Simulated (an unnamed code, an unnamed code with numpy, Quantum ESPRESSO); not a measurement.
# Quantum ESPRESSO and the unnamed code on the carriers of SrCl2, part 4 of 4

How far can the band-edge numbers of SrCl2 be trusted? Compute them twice, with different programs.

Quantum ESPRESSO 7.5 and the unnamed code; DFT LDA, scalar-relativistic, plane waves, GBRV ultrasoft pseudopotentials (the session's first sound run).

So far. Step 6 (Deformation potentials, Quantum ESPRESSO): One per cent more volume, by uniform scaling, moves the gap of 5.10 eV by +9 meV. Step 7 (Zone-centre phonons and dielectric response, Quantum …): The ε∞ is isotropic, 3.13. Mean Born charge (rows field, columns displacement), before the sum rule: Sr1 2.49, Cl2 -1.24 e.

## (8) Modes, infrared intensities and the static constant, Quantum ESPRESSO

The dynamical matrix is diagonalised with the sum rule, and the modes' dipoles give the ionic part of the static constant.

dynmat.in reads:

```
 &input
    fildyn='g.dyn',
    asr='simple',
    fileig='dynmat.eig',
    lperm=.true.,
 /
```

On the command line:

```
$ dynmat.x -in dynmat.in > dynmat.out
```

Numbers of over 12 decimals in the logs are rounded to 6 here.

Log:

```text
[banner, memory and clock lines left out]
Program DYNMAT v.7.5

     Reading Dynamical Matrix from file g.dyn
     ...Force constants read
     ...epsilon and Z* read
     A direction for q was not specified:TO-LO splitting will be absent

     Polarizability (A^3 units)
     multiply by 0.584406 for Clausius-Mossotti correction
        13.339257    0.000000    0.000000
         0.000000   13.339257    0.000000
         0.000000    0.000000   13.339257

     IR activities are in (D/A)^2/amu units

# mode   [cm-1]    [THz]      IR
    1     -0.00   -0.0000    0.0000
    2     -0.00   -0.0000    0.0000
    3      0.00    0.0000    0.0000
    4    155.48    4.6611    3.6445
    5    155.48    4.6611    3.6445
    6    155.48    4.6611    3.6445
    7    191.60    5.7439    0.0000
    8    191.60    5.7439    0.0000
    9    191.60    5.7439    0.0000

Electronic dielectric permittivity tensor (relative, adimensional)
         3.133421    0.000000    0.000000
         0.000000    3.133421    0.000000
         0.000000    0.000000    3.133421

 ... with zone-center polar mode contributions
         7.225931    0.000000    0.000000
         0.000000    7.225931   -0.000000
         0.000000   -0.000000    7.225931

00     0.000000   0.000000   )
 ( -0.674301   0.000000    -0.197315   0.000000    -0.079908   0.000000   )
 (  0.674301   0.000000     0.197315   0.000000     0.079908   0.000000   )
     freq (    9) =       5.743912 [THz] =     191.596265 [cm-1]
 ( -0.000000   0.000000    -0.000000   0.000000     0.000000   0.000000   )
 ( -0.197816   0.000000     0.678837   0.000000    -0.006971   0.000000   )
 (  0.197816   0.000000    -0.678837   0.000000     0.006971   0.000000   )
 **************************************************************************
```

Unit eigenvectors of the mass-weighted matrix after the sum rule; no LO-TO term. Modes at Γ, with each element's share of the kinetic energy:

```
mode  frequency (cm⁻¹)           symmetry  Sr %  Cl %
   1               0.0   T_1u G_15 G_4- I    55    45
   2               0.0   T_1u G_15 G_4- I    55    45
   3               0.0   T_1u G_15 G_4- I    55    45
   4             155.5   T_1u G_15 G_4- I    45    55
   5             155.5   T_1u G_15 G_4- I    45    55
   6             155.5   T_1u G_15 G_4- I    45    55
   7             191.6  T_2g G_25' G_5+ R     0   100
   8             191.6  T_2g G_25' G_5+ R     0   100
   9             191.6  T_2g G_25' G_5+ R     0   100
```

Each mode apart, no LO-TO term. Lines of the infrared spectrum (strongest = 100):

```
position (cm⁻¹)  lines merged              label  IR intensity, relative
            155             3   T_1u G_15 G_4- I                     100
            192             3  T_2g G_25' G_5+ R                     0.0
```

ε₀ (ions relaxed, fixed cell):

```
7.23 0.00 0.00
0.00 7.23 0.00
0.00 0.00 7.23
```

The highest mode in this list at Γ, 191.6 cm⁻¹, is mostly motion of Cl (100 % of the kinetic energy). The infrared spectrum is led by the line at 155 cm⁻¹ (T_1u G_15 G_4- I).

## (9) Bands over the whole zone, the unnamed code

This step: DFT LDA, scalar-relativistic, plane waves, PAW (unnamed code).

input.yaml reads:

```yaml
crystal:
  lattice:
    - [0.0, 3.399473375, 3.399473375]
    - [3.399473375, 0.0, 3.399473375]
    - [3.399473375, 3.399473375, 0.0]
  atoms:
    - { symbol: Sr, position: [0.0, 0.0, 0.0] }
    - { symbol: Cl, position: [0.25, 0.25, 0.25] }
    - { symbol: Cl, position: [0.75, 0.75, 0.75] }
kpoints:
  mp_grid: { grid: [6, 6, 6] }
  band_path:
    path:
      - [[0.0, 0.0, 0.0], [0.5, 0.0, 0.5], [0.625, 0.25, 0.625]]
      - [[0.375, 0.375, 0.75], [0.0, 0.0, 0.0], [0.5, 0.5, 0.5], [0.5, 0.25, 0.75], [0.5, 0.0, 0.5]]
    npoints: 8
hamiltonian:
  xc: lda
scf:
  occupations: { method: gaussian, width: 0.01 }
  n_extra_bands: 9
output:
  eigenvalues: true
  boltztrap: { nscf_kmesh: [14, 14, 14] }
checkpoint:
  read: start.run
  write: ck
  compress: false
  write_wavefunctions: false
  write_every: 100000
```

On the command line:

```
$ dft run input.yaml --threads 4 --pin off --max-ram 9216MiB --backend cpu --events-out ev --progress --plain --runs-dir out
```

Log:

```text
scf.n_extra_bands = 9 over 12 filled bands (N_el = 24.0): the run solves 21 bands
Engine: dft, aarch64-unknown-linux-gnu
Pseudopotentials: kind: paw
Pseudopotential: Sr, paw, valence charge 10, recommended cutoff 420 eV (normal), Sr.paw
Pseudopotential: Cl, paw, valence charge 7, recommended cutoff 420 eV (normal), Cl.paw
Functional definition: SPW92
  exchange = slater_x
  correlation = pw_c
Crystal: 3 atoms, lattice volume = 78.571 Å³
[...]
--- Band table (eV; the first three rows and the last of 16) ---
  k-point 0: bands = [... 8 lower, 1.1596, 3.2519, 3.2519, 3.2519, 8.8041, 9.4049, 9.4049, 12.3855, ... 5 higher]
  k-point 1: bands = [... 8 lower, 1.3892, 2.8847, 3.0733, 3.0733, 9.4430, 9.6626, 9.6626, 11.4816, ... 5 higher]
  k-point 2: bands = [... 8 lower, 1.8219, 2.2782, 2.6958, 2.6958, 10.0417, 10.0417, 10.2584, 11.6925, ... 5 higher]
  k-point 15: bands = [... 8 lower, 1.8682, 2.6700, 3.2203, 3.5449, 9.2535, 10.7110, 10.7570, 11.0404, ... 5 higher]
[key lines of the parts left out:]
SCF converged after 2 iterations
Free energy (F): -5540.094531 eV
Fermi energy:    6.178393 eV
```

Run time: 4.2 s. Hardware: 4 threads; peak memory 0.33 GiB.

Numbers from this step:

| Item | Value |
| --- | --- |
| free energy | -5540.0945 eV |
| energy per atom | -1846.6982 eV |
| gap on the ground-state mesh | 5.100 eV |
| direct gap on the ground-state mesh | 5.100 eV |

The electronic bands at the labelled points (eV, zero at the Fermi level of the run; v1 is the highest filled band, c1 the lowest empty one):

```
    point     v4     v3     v2     v1    c1    c2    c3    c4
        Γ  -5.02  -2.93  -2.93  -2.93  2.63  3.23  3.23  6.21
  halfway  -4.55  -3.95  -2.92  -2.92  3.22  3.86  4.10  5.50
        X  -4.66  -3.03  -3.03  -2.55  2.55  4.48  5.02  5.53
  halfway  -4.62  -3.13  -3.06  -2.58  2.71  4.49  4.91  5.22
        U  -4.49  -3.40  -3.16  -2.68  3.06  4.54  4.68  5.06
jump to K  -4.49  -3.40  -3.16  -2.68  3.06  4.54  4.68  5.06
  halfway  -4.20  -4.08  -3.67  -2.88  3.53  3.90  4.01  5.57
        Γ  -5.02  -2.93  -2.93  -2.93  2.63  3.23  3.23  6.21
  halfway  -4.57  -3.62  -3.29  -3.29  3.70  3.70  3.77  5.14
        L  -4.26  -4.07  -3.73  -3.73  3.96  3.96  4.96  5.04
  halfway  -4.17  -3.85  -3.20  -3.16  3.47  4.20  4.87  5.17
        W  -3.93  -3.93  -2.93  -2.67  3.37  4.28  4.65  4.65
  halfway  -4.46  -3.32  -2.98  -2.60  2.87  4.50  4.77  5.02
        X  -4.66  -3.03  -3.03  -2.55  2.55  4.48  5.02  5.53
```

The path shows a direct gap of 5.10 eV (valence top at X, conduction bottom at X).

## (10) Effective masses, the unnamed code

input.yaml, the sections that differ from step 9:

```yaml
kpoints:
  mp_grid: { grid: [6, 6, 6] }
output:
  eigenvalues: true
  eigenstates:
    kpoints:
      - [0.0, -0.5, -0.5]
      - [0.0, -0.495671656, -0.495671656]
      - [0.004328344, -0.5, -0.495671656]
      - [0.004328344, -0.495671656, -0.5]
      - [0.003060601, -0.496939399, -0.493878797]
      - [-0.003060601, -0.496939399, -0.5]
      - [0.003060601, -0.493878797, -0.496939399]
      - [-0.003060601, -0.5, -0.496939399]
      [... 151 more points cut here ...]
# crystal, hamiltonian, scf, checkpoint: as in step 9
```

Log:

```text
[...]
Crystal: 3 atoms, lattice volume = 78.571 Å³
Basis set: ecut = 420 eV, 1471 PW (Γ)
Bands: 21, of which v1, the nominal top of the filled ones, is band 12 counted from 1 (11 counted from 0)
Symmetry: 48 space group operations
[...]
k-points: 16 of 216
[...]
--- Band table (eV; the first three rows and the last of 16) ---
  k-point 0: bands = [... 8 lower, 1.1596, 3.2519, 3.2519, 3.2519, 8.8041, 9.4049, 9.4049, 12.3855, ... 5 higher]
  k-point 1: bands = [... 8 lower, 1.3892, 2.8847, 3.0733, 3.0733, 9.4430, 9.6626, 9.6626, 11.4816, ... 5 higher]
  k-point 2: bands = [... 8 lower, 1.8219, 2.2782, 2.6958, 2.6958, 10.0417, 10.0417, 10.2584, 11.6925, ... 5 higher]
  k-point 15: bands = [... 8 lower, 1.8682, 2.6700, 3.2203, 3.5449, 9.2535, 10.7110, 10.7570, 11.0404, ... 5 higher]
[key lines of the parts left out:]
SCF converged after 2 iterations
Free energy (F): -5540.094531 eV
Fermi energy:    6.178393 eV
```

Elapsed: 5 s, on 4 threads; peak memory 0.37 GiB.

Numbers from this step:

| Quantity | Value |
| --- | --- |
| gap | 5.100 eV |
| least direct gap at the extrema | 5.100 eV |

Principal masses from central differences at 0.008 and 0.03 1/Å; none where several bands meet, where no mass tensor could be fitted or where the gap at the point is too small for a parabola. Band extrema:

```
      band  point  k1    k2    k3  valleys in the zone  degeneracy  E - E_VBM (eV)  direct gap there (eV)  m1 (m_e)  m2 (m_e)  m3 (m_e)  DOS mass of one valley (m_e)  conductivity mass (m_e)  non-parabolicity (1/eV)
conduction      X   0  -0.5  -0.5                    3           1             5.1                    5.1     0.594     0.594     0.915                         0.686                    0.673                        -
conduction      Γ   0     0     0                    1           1           5.176                  5.552     0.363     0.363     0.363                         0.363                    0.363                        -
   valence      X   0  -0.5  -0.5                    3           1               0                    5.1     0.383      3.45      3.45                          1.66                     0.94                        -
```

Cartesian directions of the cell. Directional masses, by row:

```
      band  point  branch from the edge  offset from the edge (eV)  m along 100 (m_e)  m along 010 (m_e)  m along 001 (m_e)  m along 110 (m_e)  m along 101 (m_e)  m along 011 (m_e)  m along 111 (m_e)
conduction      X                     1                          0              0.914              0.594              0.594               0.72               0.72              0.594              0.673
conduction      Γ                     1                          0              0.363              0.363              0.363              0.363              0.363              0.363              0.362
   valence      X                     1                          0              0.383               3.47               3.47              0.689              0.689               3.45              0.939
```

The refined gap is 5.100 eV, within a few meV of the value on the ground-state mesh.

## (11) Transport from the interpolated bands, the unnamed code

This step: DFT LDA, scalar-relativistic, plane waves, PAW (unnamed code with numpy post-processing).

Numbers from this step:

```
gap used : 5.100 eV
```

Mean of the diagonal. The Seebeck coefficient by n-type doping:

```
n-type doping (cm^-3)  300 K (μV/K)  600 K (μV/K)  900 K (μV/K)
               1.0e17          -742          -838          -894
               1.0e18          -544          -640          -695
               3.0e18          -450          -546          -600
               1.0e19          -347          -442          -497
               3.0e19          -256          -349          -403
               1.0e20          -165          -250          -302
               3.0e20         -98.4          -167          -213
               1.0e21         -48.4         -91.9          -127
```

Mean of the diagonal. Seebeck coefficient against p-type doping:

```
p-type doping (cm^-3)  300 K (μV/K)  600 K (μV/K)  900 K (μV/K)
               1.0e17           865           950          1009
               1.0e18           667           752           811
               3.0e18           572           657           716
               1.0e19           469           554           612
               3.0e19           375           459           518
               1.0e20           274           356           415
               3.0e20           186           264           322
               1.0e21           103           169           226
```

Settings: bands on 14×14×14 points, 692 star functions (5 a point), sums on 90×90×90; no shift of the gap.

The thermal density-of-states mass of electrons, 1.5 mₑ, agrees with 1.4 mₑ from the curvature and the valley count.

## (12) Deformation potentials, the unnamed code

Numbers from this step:

| Property | Result |
| --- | --- |
| bulk modulus | 44.2 GPa |
| conduction volume potential | 3.734 eV, from the deepest semicore band |
| valence volume potential | 2.839 eV, from the deepest semicore band |
| Ξu of the X valleys | -0.17 eV, Herring-Vogt Xi_u of that conduction valley |
| effective acoustic potentials | 3.74 eV, electrons, as the scattering model takes them: the volume part, with a shear part where a uniaxial potential or b and d were obtained; below cubic symmetry the r.m.s. over the strain directions that were run, each counted once |
| volume deformation potential of the gap | 0.894 eV, dE_gap/dlnV |
| pressure coefficient of the gap | -20.2 meV/GPa |

Central differences at +-0.005; hydro per unit volume strain; trig: xy = yz = xz; mean over a degenerate set; potential at the nuclei: smooth potential under a Gaussian of 0.2 Å, mean over atoms; neither reference gives absolute potentials. Deformation, by row:

```
strain        band  point  kx (Å⁻¹)  ky (Å⁻¹)  kz (Å⁻¹)  dE/d(strain), from the electrostatic potential at the nuclei (eV)  the same from the deepest semicore band (eV)  lowest branch less the mean (eV)  highest branch less the mean (eV)
 hydro  conduction      X    -0.924         0         0                                                              1.294                                         3.734                                 -                                  -
 hydro  conduction      Γ         0         0         0                                                              -3.49                                        -1.051                                 -                                  -
 hydro     valence      X    -0.924         0         0                                                              0.399                                         2.839                                 -                                  -
    zz  conduction      X    -0.924         0         0                                                               1.35                                         3.788                                 -                                  -
    zz  conduction      X         0         0    -0.924                                                               1.18                                         3.618                                 -                                  -
    zz  conduction      Γ         0         0         0                                                             -3.485                                        -1.046                                 -                                  -
    zz     valence      X    -0.924         0         0                                                              2.624                                         5.063                                 -                                  -
    zz     valence      X         0         0    -0.924                                                             -4.053                                        -1.614                                 -                                  -
  trig  conduction      X    -0.924         0         0                                                             -0.011                                        -0.017                                 -                                  -
  trig  conduction      Γ         0         0         0                                                              0.005                                        -0.001                                 -                                  -
  trig     valence      X    -0.924         0         0                                                                  0                                        -0.007                                 -                                  -
```

One per cent more volume, by uniform scaling, moves the gap of 5.10 eV by +9 meV.

## (13) Zone-centre phonons and dielectric response, the unnamed code

Phonons follow from the second derivative of the energy, found here by linear response.

This step: DFT LDA, scalar-relativistic, plane waves, PAW (unnamed code).

input.yaml, the sections that differ from step 10:

```yaml
scf:
  occupations: { method: fixed }
output:
  eigenvalues: true
phonons:
  method: dfpt
  dielectric: true
  rigid_motions: translations
# crystal, kpoints, hamiltonian: as in step 10
# checkpoint: removed
```

Log:

```text
[...]
Crystal: 3 atoms, lattice volume = 78.571 Å³
Basis set: ecut = 420 eV, 1471 PW (Γ), exchange–correlation on 72×72×72 points (8 copies of the dense FFT grid, shifted against one another)
Bands: 16, of which v1, the nominal top of the filled ones, is band 12 counted from 1 (11 counted from 0)
Symmetry: 48 space group operations
k-points: 46 of 216 (irreducible under 4 space group operations, time reversal used)
[...]
optical modes at Γ + LO–TO along q̂ = [1.0000, 0.0000, 0.0000]:
      ω (cm⁻¹)  modes    IR ((D/Å)²/amu)
[...]
optical modes at Γ + LO–TO along q̂ = [0.0000, 1.0000, 0.0000]:
      ω (cm⁻¹)  modes    IR ((D/Å)²/amu)
[...]
236.18      1             3.6438
  optical modes at Γ + LO–TO along q̂ = [0.0000, 0.0000, 1.0000]:
      ω (cm⁻¹)  modes    IR ((D/Å)²/amu)
        155.45      2             7.2877
        191.62      3             0.0000
        236.18      1             3.6438
[key lines of the parts left out:]
SCF converged after 7 iterations
Free energy (F): -5540.094531 eV
Fermi energy:    3.628199 eV
```

The job ended after 14 s (4 threads; peak memory 0.51 GiB; 54 s of CPU time).

This step gave:

* VBM k: -0.5, 0, -0.5
* CBM k: 0, -0.5, -0.5
* point group: m-3m

ε∞:

```
3.13 0.00 0.00
0.00 3.13 0.00
0.00 0.00 3.13
```

ε₀ (ions relaxed, fixed cell):

```
7.22 0.00 0.00
0.00 7.22 0.00
0.00 0.00 7.22
```

Born charge (rows field, columns displacement) (e), principal values of the symmetric part by kind of site:

```
atom  atoms with these values    low  middle   high   mean
 Sr1                        1   2.49    2.49   2.49   2.49
 Cl2                        2  -1.24   -1.24  -1.24  -1.24
```

In full for Sr1:

```
2.49 0.00 0.00
0.00 2.49 0.00
0.00 0.00 2.49
```

The ions raise the dielectric constant from 3.13 to 7.22, as means over the axes. At Γ itself the modes leave out the LO-TO term; with it the longitudinal polar modes lie above their transverse partners.

## (14) Summary of results

```
gap                                     : 5.10 (Quantum ESPRESSO), 5.10 (unnamed code) eV
electron conductivity mass              : 0.672 (Quantum ESPRESSO), 0.673 (unnamed code) mₑ
Seebeck, n-type 1e19 cm⁻³, 300 K        : -348 (Quantum ESPRESSO), -347 (unnamed code) µV/K
Seebeck, p-type 1e19 cm⁻³, 300 K        : 469 (Quantum ESPRESSO), 469 (unnamed code) µV/K
volume deformation potential of the gap : 0.889 (Quantum ESPRESSO), 0.894 (unnamed code) eV
pressure coefficient of the gap         : -20.1 (Quantum ESPRESSO), -20.2 (unnamed code) meV/GPa
bulk modulus                            : 44.3 (Quantum ESPRESSO), 44.2 (unnamed code) GPa
C44                                     : 11.6 (Quantum ESPRESSO), 11.6 (unnamed code) GPa
ε∞                                      : 3.13 (Quantum ESPRESSO), 3.13 (unnamed code)
static dielectric constant              : 7.23 (Quantum ESPRESSO), 7.22 (unnamed code)
```

**Reading.** The gaps differ by 1 meV. Among the quantities of the table that exceed 0.2 in their units, and the masses, the largest relative difference is in the volume deformation potential of the gap (0.6 %), and the median over these 10 is 0.1 %. The programs use different potentials, which explains part of the differences. Potentials of a single edge depend on each program's reference level, so only differences of edges are ranked here. The runs shown took CPU time: 88 s in the unnamed code, on shared hosts. The structure was relaxed in Quantum ESPRESSO beforehand. The strained runs behind the potentials are not shown. Semilocal functionals usually give gaps that are too small, and light masses that are too light along with them. Spin–orbit coupling is left out, which can shift and split bands of the heavier elements.

[Launcher and loader lines and one remark on files are left out of these logs.]

[Logs are printed without paths, hosts, clocks, repeated set-up lines and the standing remarks that a program may print on its own settings, such as how far it seeks lower states.]

[Hosts, paths, dates, database ids (printed as entryN), source tags and the programs' standing remarks are cut or masked in the printed files.]
